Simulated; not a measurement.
**Carriers in NaCl**

Wanted: the gap, valleys, effective masses and constant-relaxation-time transport of NaCl.

Program: an electronic-structure code. Level of theory: DFT PBEsol, scalar-relativistic, plane waves, norm-conserving pseudopotentials. Results are calculated unless marked as measured.

**1. Starting point**

It takes space group Pm-3m (No. 221, cubic). The conventional cell has a = 3.502 Å, b = 3.502 Å, c = 3.502 Å, α = 90.00°, β = 90.00°, γ = 90.00°. Na has 8 Cl at 3.03 Å nearest. Cl has 8 Na at 3.03 Å nearest. Farther neighbours and most contacts between anions are not listed.

As a file:

```cif
data_structure
_symmetry_space_group_name_H-M 'P 1'
_symmetry_Int_Tables_number 1
_cell_length_a 3.5022
_cell_length_b 3.5022
_cell_length_c 3.5022
_cell_angle_alpha 90.000
_cell_angle_beta 90.000
_cell_angle_gamma 90.000
_cell_volume 42.96
loop_
_atom_site_label
_atom_site_type_symbol
_atom_site_fract_x
_atom_site_fract_y
_atom_site_fract_z
_atom_site_occupancy
Na1 Na 0.00000 0.00000 0.00000 1
Cl2 Cl 0.50000 0.50000 0.50000 1
```

**2. A first look on a coarse mesh**

A cheap first run: it tells metal from semiconductor and sets the mesh and the occupations of what follows.

Contents of input.yaml:

```yaml
crystal:
  lattice:
    - [3.50219, 0.0, 0.0]
    - [0.0, 3.50219, 0.0]
    - [0.0, 0.0, 3.50219]
  atoms:
    - { symbol: Na, position: [0.0, 0.0, 0.0] }
    - { symbol: Cl, position: [0.5, 0.5, 0.5] }
kpoints:
  mp_grid: { grid: [6, 6, 6] }
hamiltonian:
  xc: pbesol
  pseudopotentials: { kind: nc }
scf:
  occupations: { method: gaussian, width: 0.1 }
output:
  forces: true
  stress: true
  eigenvalues: true
```

Command:

```sh
dft run input.yaml --threads 4 --pin off --max-ram 9216MiB --backend cpu --events-out ev --progress --plain --runs-dir out
```

Numbers of over 12 decimals in the logs are rounded to 6 here.

What it wrote:

```text
Engine: dft, aarch64-unknown-linux-gnu
Pseudopotentials: kind: nc
Pseudopotential: Na, nc, valence charge 9, recommended cutoff 1197.300995 eV (normal), Na.nc.paw (PseudoDojo's, or run here from an input of PseudoDojo's)
Pseudopotential: Cl, nc, valence charge 7, recommended cutoff 789.130201 eV (normal), Cl.nc.paw (PseudoDojo's, or run here from an input of PseudoDojo's)
Functional definition: PBEsol
  exchange = pbesol_x
  correlation = pbesol_c
Crystal: 2 atoms, lattice volume = 42.956 Å³
Basis set: ecut = 1197.300995 eV, 3959 PW (Γ), exchange–correlation on 80×80×80 points (8 copies of the dense FFT grid, shifted against one another)
Bands: 12, of which v1, the nominal top of the filled ones, is band 8 counted from 1 (7 counted from 0)
Symmetry: 48 space group operations
Space group: Pm-3m (ITA 221), of the structure as read, at distance tolerance 3.5e-5 Å
k-points: 20 of 216
Non-local potential: Na, projectors of the file, l = 0: 2, l = 1: 2
Non-local potential: Cl, projectors of the file, l = 0: 2, l = 1: 2, l = 2: 2
Initial density: superposition of atomic densities (chi_scale 0.1, normalization cell, long waves kept (reshape's long-wave potential 0.00 eV rms))
Initial wavefunctions: pseudopotential atomic-orbital guess
Functional: x = pbesol(κ = 0.804, μ = 0.123457), c = pbesol(β = 0.046)
SCF iter   1: F=—  HF=-1691.356487 eV  |F-HF|=—  |Δ(HF+E_count)|=         —  Δρ=8.76e-2  dr2=2.36e0  ethr=3.10e-3  ⟨swp⟩=5.6  Hψ=1670  notcnv=0
preconditioner: auto → none  [insulator: Δε(μ)=2.391 eV  Ē_g=12.278 eV  σ=0.100 eV  W_gap=1.00  n_scr=6 (ndim 8)  ℏωp=16.0 eV  f_vac=0.000  D(μ)=0.00/eV (n_scr^D=0)  ε∞_Penn≈2.7]
SCF iter   2: F=—  HF=-1690.221742 eV  |F-HF|=—  |Δ(HF+E_count)|=    1.13e0  Δρ=1.77e-2  dr2=1.16e-1  ethr=3.10e-3  ⟨swp⟩=3.4  Hψ=727  notcnv=0
SCF iter   3: F=—  HF=-1690.186449 eV  |F-HF|=—  |Δ(HF+E_count)|=   3.53e-2  Δρ=8.73e-3  dr2=1.27e-2  ethr=7.24e-4  ⟨swp⟩=3.0  Hψ=478  notcnv=0
SCF iter   4: F=—  HF=-1690.186221 eV  |F-HF|=—  |Δ(HF+E_count)|=   2.28e-4  Δρ=2.27e-3  dr2=1.07e-3  ethr=7.94e-5  ⟨swp⟩=2.8  Hψ=391  notcnv=0
SCF iter   5: F=—  HF=-1690.186675 eV  |F-HF|=—  |Δ(HF+E_count)|=   4.54e-4  Δρ=2.28e-4  dr2=1.83e-5  ethr=6.71e-6  ⟨swp⟩=2.2  Hψ=324  notcnv=0
SCF iter   6: F=—  HF=-1690.186323 eV  |F-HF|=—  |Δ(HF+E_count)|=   3.51e-4  Δρ=2.72e-5  dr2=4.13e-7  ethr=1.14e-7  ⟨swp⟩=2.0  Hψ=320  notcnv=0
SCF iter   7: F=-1690.186323 eV  HF=-1690.186323 eV  |F-HF|=2.28e-9  |Δ(HF+E_count)|=   4.62e-8  Δρ=3.76e-6  dr2=4.03e-9  ethr=6.25e-10  ⟨swp⟩=7.3  Hψ=1345  notcnv=0
SCF 1 converged in 7 iterations: F = -1690.186323 eV  dr2 = 4.03e-9
SCF converged after 7 iterations
Free energy (F): -1690.186323 eV
Harris-Foulkes:  -1690.186323 eV  (|F-HF|=2.28e-9)
Internal energy: -1690.186323 eV  (E = F + TS)
E sigma→0 (E₀):  -1690.186323 eV
Fermi energy:    4.161238 eV
--- Per-component energies (eV) ---
  E_band       = -229.701591
  E_kinetic    = 908.301643
  E_local      = -1521.308950  (includes V_loc(G=0)·N_el)
  E_nonlocal   = -342.533880
  E_hartree    = 537.018023
  E_xc         = -305.655189
  E_vxc        = -348.197480  (∫ρ·V_xc dr)
  E_ewald      = -966.007972
  E_smearing   = -0.000000  (= −TS)
  E_closure    = -0.000000  (closes the sum)
  Σ components = -1690.186323   (vs F -1690.186323, Δ=0.00e0)
--- Forces (eV/Å), atoms counted from 1 ---
  atom   1  Na    -0.00000000     0.00000000     0.00000000
  atom   2  Cl     0.00000000    -0.00000000    -0.00000000
  max |Σ_I F_I| component: 2.07e-30 eV/Å
--- Stress (GPa, compression-positive) ---
       -1.213923       0.000000       0.000000
        0.000000      -1.213923       0.000000
       -0.000000       0.000000      -1.213923
  P = ⅓ Tr σ = -1.2139 GPa (-12.139 kbar)
--- Band table (eV; the first three rows and the last of 20) ---
  k-point 0: bands = [... 4 lower, -11.1270, 1.7399, 1.7399, 1.7399, 6.0801, 10.6023, 10.6023, 17.7573]
  k-point 1: bands = [... 4 lower, -11.0415, 0.9281, 1.7973, 1.7973, 6.8144, 10.9018, 11.1440, 15.8776]
  k-point 2: bands = [... 4 lower, -10.8607, -0.2634, 1.9169, 1.9169, 8.0849, 11.3669, 11.7382, 14.4131]
  k-point 19: bands = [... 4 lower, -10.2175, 0.3631, 0.3631, 0.3631, 9.1774, 9.1774, 9.1774, 13.9298]
```

The job ended after 0.75 s (4 threads of Arm Neoverse V1, shared host; peak memory 0.41 GiB; 2.6 s of CPU time).

A gap read on the k-mesh alone can miss the band edges.

This step gave:

```
free energy                         : -1690.1863 eV
pressure                            : -1.214 GPa
energy per atom                     : -845.0932 eV
volume per atom                     : 21.48 Å³/atom
VBM k                               : 0, -0.5, -0.5
CBM k                               : 0, 0, 0
gap on the ground-state mesh        : 3.840 eV
direct gap on the ground-state mesh : 4.340 eV
```

The cell starts stretched (-1.2 GPa), and the mesh shows a gap of 3.84 eV.

**3. Relaxation**

Gaps and masses hang on the geometry, which is therefore relaxed at this level first.

input.yaml, the sections that differ from step 2:

```yaml
scf:
  occupations: { method: gaussian, width: 0.02 }
relax:
  adjacent_minimum: "off"
  f_tol: 0.005
  max_steps: 80
  cell: { stress_tol: 0.05 }
# crystal, kpoints, hamiltonian, output: as in step 2
```

What it wrote:

```text
[...]
Crystal: 2 atoms, lattice volume = 42.956 Å³
Basis set: ecut = 1197.300995 eV, 3959 PW (Γ), exchange–correlation on 80×80×80 points (8 copies of the dense FFT grid, shifted against one another)
Bands: 12, of which v1, the nominal top of the filled ones, is band 8 counted from 1 (7 counted from 0)
Symmetry: 48 space group operations
[...]
k-points: 20 of 216
[...]
SCF iter   1: F=—  HF=-1691.356487 eV  |F-HF|=—  |Δ(HF+E_count)|=         —  Δρ=8.76e-2  dr2=2.36e0  ethr=3.10e-3  ⟨swp⟩=6.0  Hψ=1715  notcnv=0
[...]
SCF iter   7: F=-1690.186323 eV  HF=-1690.186323 eV  |F-HF|=2.27e-9  |Δ(HF+E_count)|=   4.54e-8  Δρ=3.76e-6  dr2=4.03e-9  ethr=6.25e-10  ⟨swp⟩=7.2  Hψ=1314  notcnv=0
SCF 1 converged in 7 iterations: F = -1690.186323 eV  dr2 = 4.03e-9
relax step   1: F+E_penalty+E_count = -1690.18632327 eV  Δ(F+E_penalty+E_count) = +0.000e0 eV  max|allowed force component| = 2.646e-30 eV/Å  Δτ_max = 0.0000 Å  P = -1.214 GPa  Ω = 42.956 Å³  (7 SCF iters, dr2 threshold 1.00e-7 eV, accepted)
Crystal: 2 atoms, lattice volume = 41.814 Å³
Basis set: ecut = 1197.300995 eV, 3887 PW (Γ), exchange–correlation on 80×80×80 points (8 copies of the dense FFT grid, shifted against one another)
[...]
iter 1 solved again at ethr=6.42e-6 eV; its pass at ethr=3.10e-3 eV (dr2=1.03e-3 eV) is discarded
[...]
SCF iter   5: F=-1690.192718 eV  HF=-1690.192718 eV  |F-HF|=1.22e-8  |Δ(HF+E_count)|=   1.95e-8  Δρ=6.83e-6  dr2=1.02e-8  ethr=1.25e-9  ⟨swp⟩=6.5  Hψ=1211  notcnv=0
SCF 2 converged in 5 iterations: F = -1690.192718 eV  dr2 = 1.02e-8
relax step   2: F+E_penalty+E_count = -1690.19271768 eV  Δ(F+E_penalty+E_count) = -6.394e-3 eV  max|allowed force component| = 2.810e-30 eV/Å  Δτ_max = 0.0000 Å  P = -0.559 GPa  Ω = 41.814 Å³  energy of the carried Pulay correction = +1.983e-5 eV  (5 SCF iters, dr2 threshold 2.00e-7 eV, accepted)
Crystal: 2 atoms, lattice volume = 40.888 Å³
[...]
SCF iter   4: F=-1690.194227 eV  HF=-1690.194228 eV  |F-HF|=2.26e-8  |Δ(HF+E_count)|=   2.01e-6  Δρ=1.93e-5  dr2=1.72e-7  ethr=1.25e-9  ⟨swp⟩=5.5  Hψ=1476  notcnv=0
SCF 3 converged in 4 iterations: F = -1690.194227 eV  dr2 = 1.72e-7
relax step   3: F+E_penalty+E_count = -1690.19422750 eV  Δ(F+E_penalty+E_count) = -1.510e-3 eV  max|allowed force component| = 1.627e-30 eV/Å  Δτ_max = 0.0000 Å  P = +0.055 GPa  Ω = 40.888 Å³  energy of the carried Pulay correction = +3.633e-5 eV  (4 SCF iters, dr2 threshold 2.00e-7 eV, accepted)
[...]
relax step   4: F+E_penalty+E_count = -1690.19423968 eV  Δ(F+E_penalty+E_count) = -1.219e-5 eV  max|allowed force component| = 6.163e-31 eV/Å  Δτ_max = 0.0000 Å  P = -0.002 GPa  Ω = 40.969 Å³  energy of the carried Pulay correction = +3.487e-5 eV  (4 SCF iters, dr2 threshold 7.53e-9 eV, accepted)
[...]
SCF iter   5: F=-1690.194193 eV  HF=-1690.194193 eV  |F-HF|=2.27e-12  |Δ(HF+E_count)|=  1.09e-11  Δρ=1.59e-7  dr2=2.13e-12  ethr=1.00e-12  ⟨swp⟩=6.0  Hψ=1022  notcnv=0
SCF 5 converged in 5 iterations: F = -1690.194193 eV  dr2 = 2.13e-12
relax step   5: F+E_penalty+E_count = -1690.19419262 eV  Δ(F+E_penalty+E_count) = +4.706e-5 eV  max|allowed force component| = 8.217e-31 eV/Å  Δτ_max = 0.0000 Å  P = +0.001 GPa  Ω = 40.969 Å³  stress off target by 8.94e-4 GPa  SCF on the basis re-selected at this cell (its energy is not comparable with the rows above)  (5 SCF iters)
basis re-selected at this cell: Δ(F+E_penalty+E_count) = +4.706e-5 eV, ΔP = +0.002 GPa vs the last step (what re-selecting the basis moved, of the pressure what is left beyond the Pulay correction that the steps carried, after the strain that the cell walked since its last selection, with what the two solves' SCF thresholds leave and, on support functions, any second-order correction that the steps lacked; it is no m [...]
SCF converged after 5 iterations
Free energy (F): -1690.194193 eV
[...]
Internal energy: -1690.194193 eV  (E = F + TS)
E sigma→0 (E₀):  -1690.194193 eV
Fermi energy:    4.664741 eV
[...]
--- Stress (GPa, compression-positive) ---
        0.000894       0.000000       0.000000
        0.000000       0.000894       0.000000
        0.000000       0.000000       0.000894
  P = ⅓ Tr σ = 0.0009 GPa (0.009 kbar)
--- Band table (eV; the first three rows and the last of 20) ---
  k-point 0: bands = [... 4 lower, -10.8706, 2.1271, 2.1271, 2.1271, 6.6620, 10.9707, 10.9707, 18.3281]
  k-point 1: bands = [... 4 lower, -10.7740, 1.2561, 2.1884, 2.1884, 7.4167, 11.2780, 11.6017, 16.4925]
  k-point 2: bands = [... 4 lower, -10.5684, -0.0190, 2.3164, 2.3164, 8.6879, 12.0263, 12.1331, 14.9642]
  k-point 19: bands = [... 4 lower, -9.8435, 0.6405, 0.6405, 0.6405, 9.5952, 9.5952, 9.5952, 14.7269]
--- Relaxed structure (4 steps of the walk, 4 accepted, 1 SCFs on fresh bases) ---
  F+E_penalty+E_count = -1690.19419262 eV   max|allowed force component| = 8.217e-31 eV/Å   (the final SCF, on the basis selected at the relaxed cell)
  cell:  # Å, volume = 40.9692 Å³
    - [3.447352, 0, 0]
    - [0, 3.447352, 0]
    - [0, 0, 3.447352]
  atoms:
    - { symbol: Na, position: [0, 0, 0] }
    - { symbol: Cl, position: [0.5, 0.5, 0.5] }
```

Wall time 3.6 s (4 threads); peak memory 0.44 GiB.

The steps of the relaxation:

```csv
step,energy less that of the first step (eV),largest force component (eV/Å),pressure (GPa),volume (Å³)
1,0.0000,0.0000,-1.21,42.96
2,-0.0064,0.0000,-0.56,41.81
3,-0.0079,0.0000,0.05,40.89
4,-0.0079,0.0000,0.00,40.97
5*,-0.0079,0.0000,0.00,40.97
```

Relaxation steps marked * repeat the geometry before them on a plane-wave basis chosen anew for their cell, so energy and pressure can jump there.

Forces are held to the 48 operations that the run works with; a distortion that breaks them can't arise in this run.

```csv
"conventional cell, symmetrised",before,after,change
a (Å),3.502,3.447,-1.6 %
b (Å),3.502,3.447,-1.6 %
c (Å),3.502,3.447,-1.6 %
volume (Å³/atom),21.48,20.48,-4.6 %
```

The relaxed structure:

```xyz
2
Lattice="3.4474 0.0000 0.0000 0.0000 3.4474 0.0000 0.0000 0.0000 3.4474" Properties=species:S:1:pos:R:3 pbc="T T T"
Na    0.0000    0.0000    0.0000
Cl    1.7237    1.7237    1.7237
```

This step gave:

| Item | Value |
| --- | --- |
| free energy | -1690.1942 eV |
| pressure | 8.94e-4 GPa |
| energy per atom | -845.0971 eV |
| volume per atom | 20.48 Å³/atom |
| gap on the ground-state mesh | 3.995 eV |
| direct gap on the ground-state mesh | 4.535 eV |

The relaxation ends with a pressure of 0.00 GPa.

**4. Tight relaxation**

The runs that follow take small differences, which need a base closer to rest than an ordinary relaxation gives.

input.yaml, the sections that differ from step 3:

```yaml
crystal:
  lattice:
    - [3.4473523787, 0.0, 0.0]
    - [0.0, 3.4473523787, 0.0]
    - [0.0, 0.0, 3.4473523787]
  atoms:
    - { symbol: Na, position: [0.0, 0.0, 0.0] }
    - { symbol: Cl, position: [0.5, 0.5, 0.5] }
scf:
  occupations: { method: fixed }
relax:
  adjacent_minimum: "off"
  f_tol: 0.001
  max_steps: 60
  cell: { stress_tol: 0.01 }
# kpoints, hamiltonian, output: as in step 3
```

What it wrote:

```text
[...]
Crystal: 2 atoms, lattice volume = 40.969 Å³
Basis set: ecut = 1197.300995 eV, 3887 PW (Γ), exchange–correlation on 80×80×80 points (8 copies of the dense FFT grid, shifted against one another)
Bands: 12, of which v1, the nominal top of the filled ones, is band 8 counted from 1 (7 counted from 0)
Symmetry: 48 space group operations
[...]
k-points: 20 of 216
[...]
k-point 19: bands = [... 4 lower, -9.8435, 0.6405, 0.6405, 0.6405, 9.5952, 9.5952, 9.5952, 14.7269]
--- Relaxed structure (1 steps of the walk, 1 accepted, 1 SCFs on fresh bases) ---
[...]
cell:  # Å, volume = 40.9692 Å³
    - [3.4473523787, 0.0, 0.0]
    - [0.0, 3.4473523787, 0.0]
    - [0.0, 0.0, 3.4473523787]
  atoms:
    - { symbol: Na, position: [0.0, 0.0, 0.0] }
    - { symbol: Cl, position: [0.5, 0.5, 0.5] }
[key lines of the parts left out:]
SCF converged after 5 iterations
Free energy (F): -1690.194193 eV
Fermi energy:    2.667335 eV
P = ⅓ Tr σ = 0.0009 GPa (0.009 kbar)
```

Elapsed: 1.6 s, on 4 threads; peak memory 0.43 GiB.

Little changed from the start: no atom moved by 0.005 Å and no cell edge by 0.1 %.

Numbers from this step:

- pressure: 8.92e-4 GPa

**5. Bands over the whole zone**

A mesh of 14×14×14 points at fixed density shows where the extrema lie and feeds the interpolation.

input.yaml, the sections that differ from step 4:

```yaml
kpoints:
  mp_grid: { grid: [6, 6, 6] }
  band_path:
    path:
      - [[0.0, 0.0, 0.0], [0.0, 0.5, 0.0], [0.5, 0.5, 0.0], [0.0, 0.0, 0.0], [0.5, 0.5, 0.5], [0.0, 0.5, 0.0]]
      - [[0.5, 0.5, 0.5], [0.5, 0.5, 0.0]]
    npoints: 8
scf:
  occupations: { method: gaussian, width: 0.01 }
  n_extra_bands: 8
output:
  eigenvalues: true
  boltztrap: { nscf_kmesh: [14, 14, 14] }
checkpoint:
  read: start.run
  write: ck
  compress: false
  write_wavefunctions: false
  write_every: 100000
# crystal, hamiltonian: as in step 4
# relax: removed
```

What it wrote:

```text
Warning: checkpoint.read: basis.xc_grid differs: saved 2, current 1 (points along each axis for each point of the dense box; where the key is left out runs that use forces, runs that use the stress, dielectric runs by a finite field, finite-displacement phonons, runs of phonons.displacement_patterns under a GGA or a meta-GGA, phonons by method: dfpt, dielectric runs by the response, runs on support functions, runs on [...]
[...]
Crystal: 2 atoms, lattice volume = 40.969 Å³
Basis set: ecut = 1197.300995 eV, 3887 PW (Γ)
Bands: 16, of which v1, the nominal top of the filled ones, is band 8 counted from 1 (7 counted from 0)
Symmetry: 48 space group operations
[...]
k-points: 20 of 216
[...]
SCF iter   2: F=-1690.194528 eV  HF=-1690.194528 eV  |F-HF|=5.91e-12  |Δ(HF+E_count)|=   1.23e-9  Δρ=1.61e-6  dr2=6.18e-11  ethr=3.64e-12  ⟨swp⟩=5.0  Hψ=1033  notcnv=0
SCF 1 converged in 2 iterations: F = -1690.194528 eV  dr2 = 6.18e-11
NSCF: frozen V_eff on 50 k-points
[...]
SCF converged after 2 iterations
Free energy (F): -1690.194528 eV
[...]
Internal energy: -1690.194528 eV  (E = F + TS)
E sigma→0 (E₀):  -1690.194528 eV
Fermi energy:    4.664710 eV
[...]
--- Band table (eV; the first three rows and the last of 20) ---
  k-point 0: bands = [... 4 lower, -10.8706, 2.1271, 2.1271, 2.1271, 6.6621, 10.9707, 10.9707, 18.3281, ... 4 higher]
  k-point 1: bands = [... 4 lower, -10.7740, 1.2561, 2.1884, 2.1884, 7.4168, 11.2780, 11.6017, 16.4925, ... 4 higher]
  k-point 2: bands = [... 4 lower, -10.5684, -0.0190, 2.3164, 2.3164, 8.6879, 12.0263, 12.1331, 14.9642, ... 4 higher]
  k-point 19: bands = [... 4 lower, -9.8435, 0.6405, 0.6405, 0.6405, 9.5952, 9.5952, 9.5952, 14.7269, ... 4 higher]
```

Run time: 3.6 s. Hardware: 4 threads; peak memory 0.48 GiB; 13 s of CPU time.

This step gave:

- free energy: -1690.1945 eV
- energy per atom: -845.0973 eV

The electronic bands at the labelled points (eV, zero at the Fermi level of the run; v1 is the highest filled band, c1 the lowest empty one):

```csv
point,v3,v2,v1,c1,c2,c3
Γ,-2.54,-2.54,-2.54,2.00,6.31,6.31
halfway,-4.09,-2.41,-2.41,3.38,6.99,7.34
X,-5.21,-2.28,-2.28,4.88,6.82,8.23
halfway,-4.87,-3.52,-2.14,4.90,6.25,8.91
M,-4.47,-4.47,-2.00,3.40,7.77,9.18
halfway,-3.98,-3.65,-2.28,4.47,6.68,8.24
Γ,-2.54,-2.54,-2.54,2.00,6.31,6.31
halfway,-3.82,-3.46,-3.46,5.08,7.29,7.29
R,-4.02,-4.02,-4.02,4.93,4.93,4.93
halfway,-4.59,-3.39,-3.26,5.01,6.25,6.95
X,-5.21,-2.28,-2.28,4.88,6.82,8.23
jump to R,-4.02,-4.02,-4.02,4.93,4.93,4.93
halfway,-4.26,-4.26,-3.12,4.03,6.34,6.34
M,-4.47,-4.47,-2.00,3.40,7.77,9.18
```

The electronic bands as a text plot (rows in eV, shown from -5.2 to 4.9 only):

```
    4.7 |      ++   +      +               +++++++++     +++
    4.3 |     +           + ++        ++                    +
    3.9 |    +       +        +                              ++
    3.5 |   +         ++++           +                         ++
    3.0 |  +                   +
    2.6 | +
    2.2 |+                      +++++
    1.8 |
    1.3 |
    0.9 |
    0.5 |
    0.1 |
   -0.4 |
   -0.8 |
   -1.2 |
   -1.6 |
   -2.0 |         **********                                    *
   -2.5 |*********          *********                 ****     *
   -2.9 |**       **           *** ***               ***      *
   -3.3 |           *         **     *****          *       **
   -3.7 |  *                ***       *******    ***       *
   -4.2 |   *        *    ****            **********      *****
   -4.6 |    *       ******                         *          **
   -5.0 |     *******                                *****
         Γ      X      M          Γ            R        X|R     M
```

The path shows an indirect gap of 3.99 eV (valence top at M, conduction bottom at Γ). The least direct gap is 4.54 eV.

(Part 1 of 2 ends here.)

[Launcher and loader lines and one remark on files are left out of these logs.]

[Logs are printed without paths, hosts, clocks, repeated set-up lines and the standing remarks that a program may print on its own settings, such as how far it seeks lower states.]

[Hosts, paths, dates, database ids (printed as entryN), source tags and the programs' standing remarks are cut or masked in the printed files.]
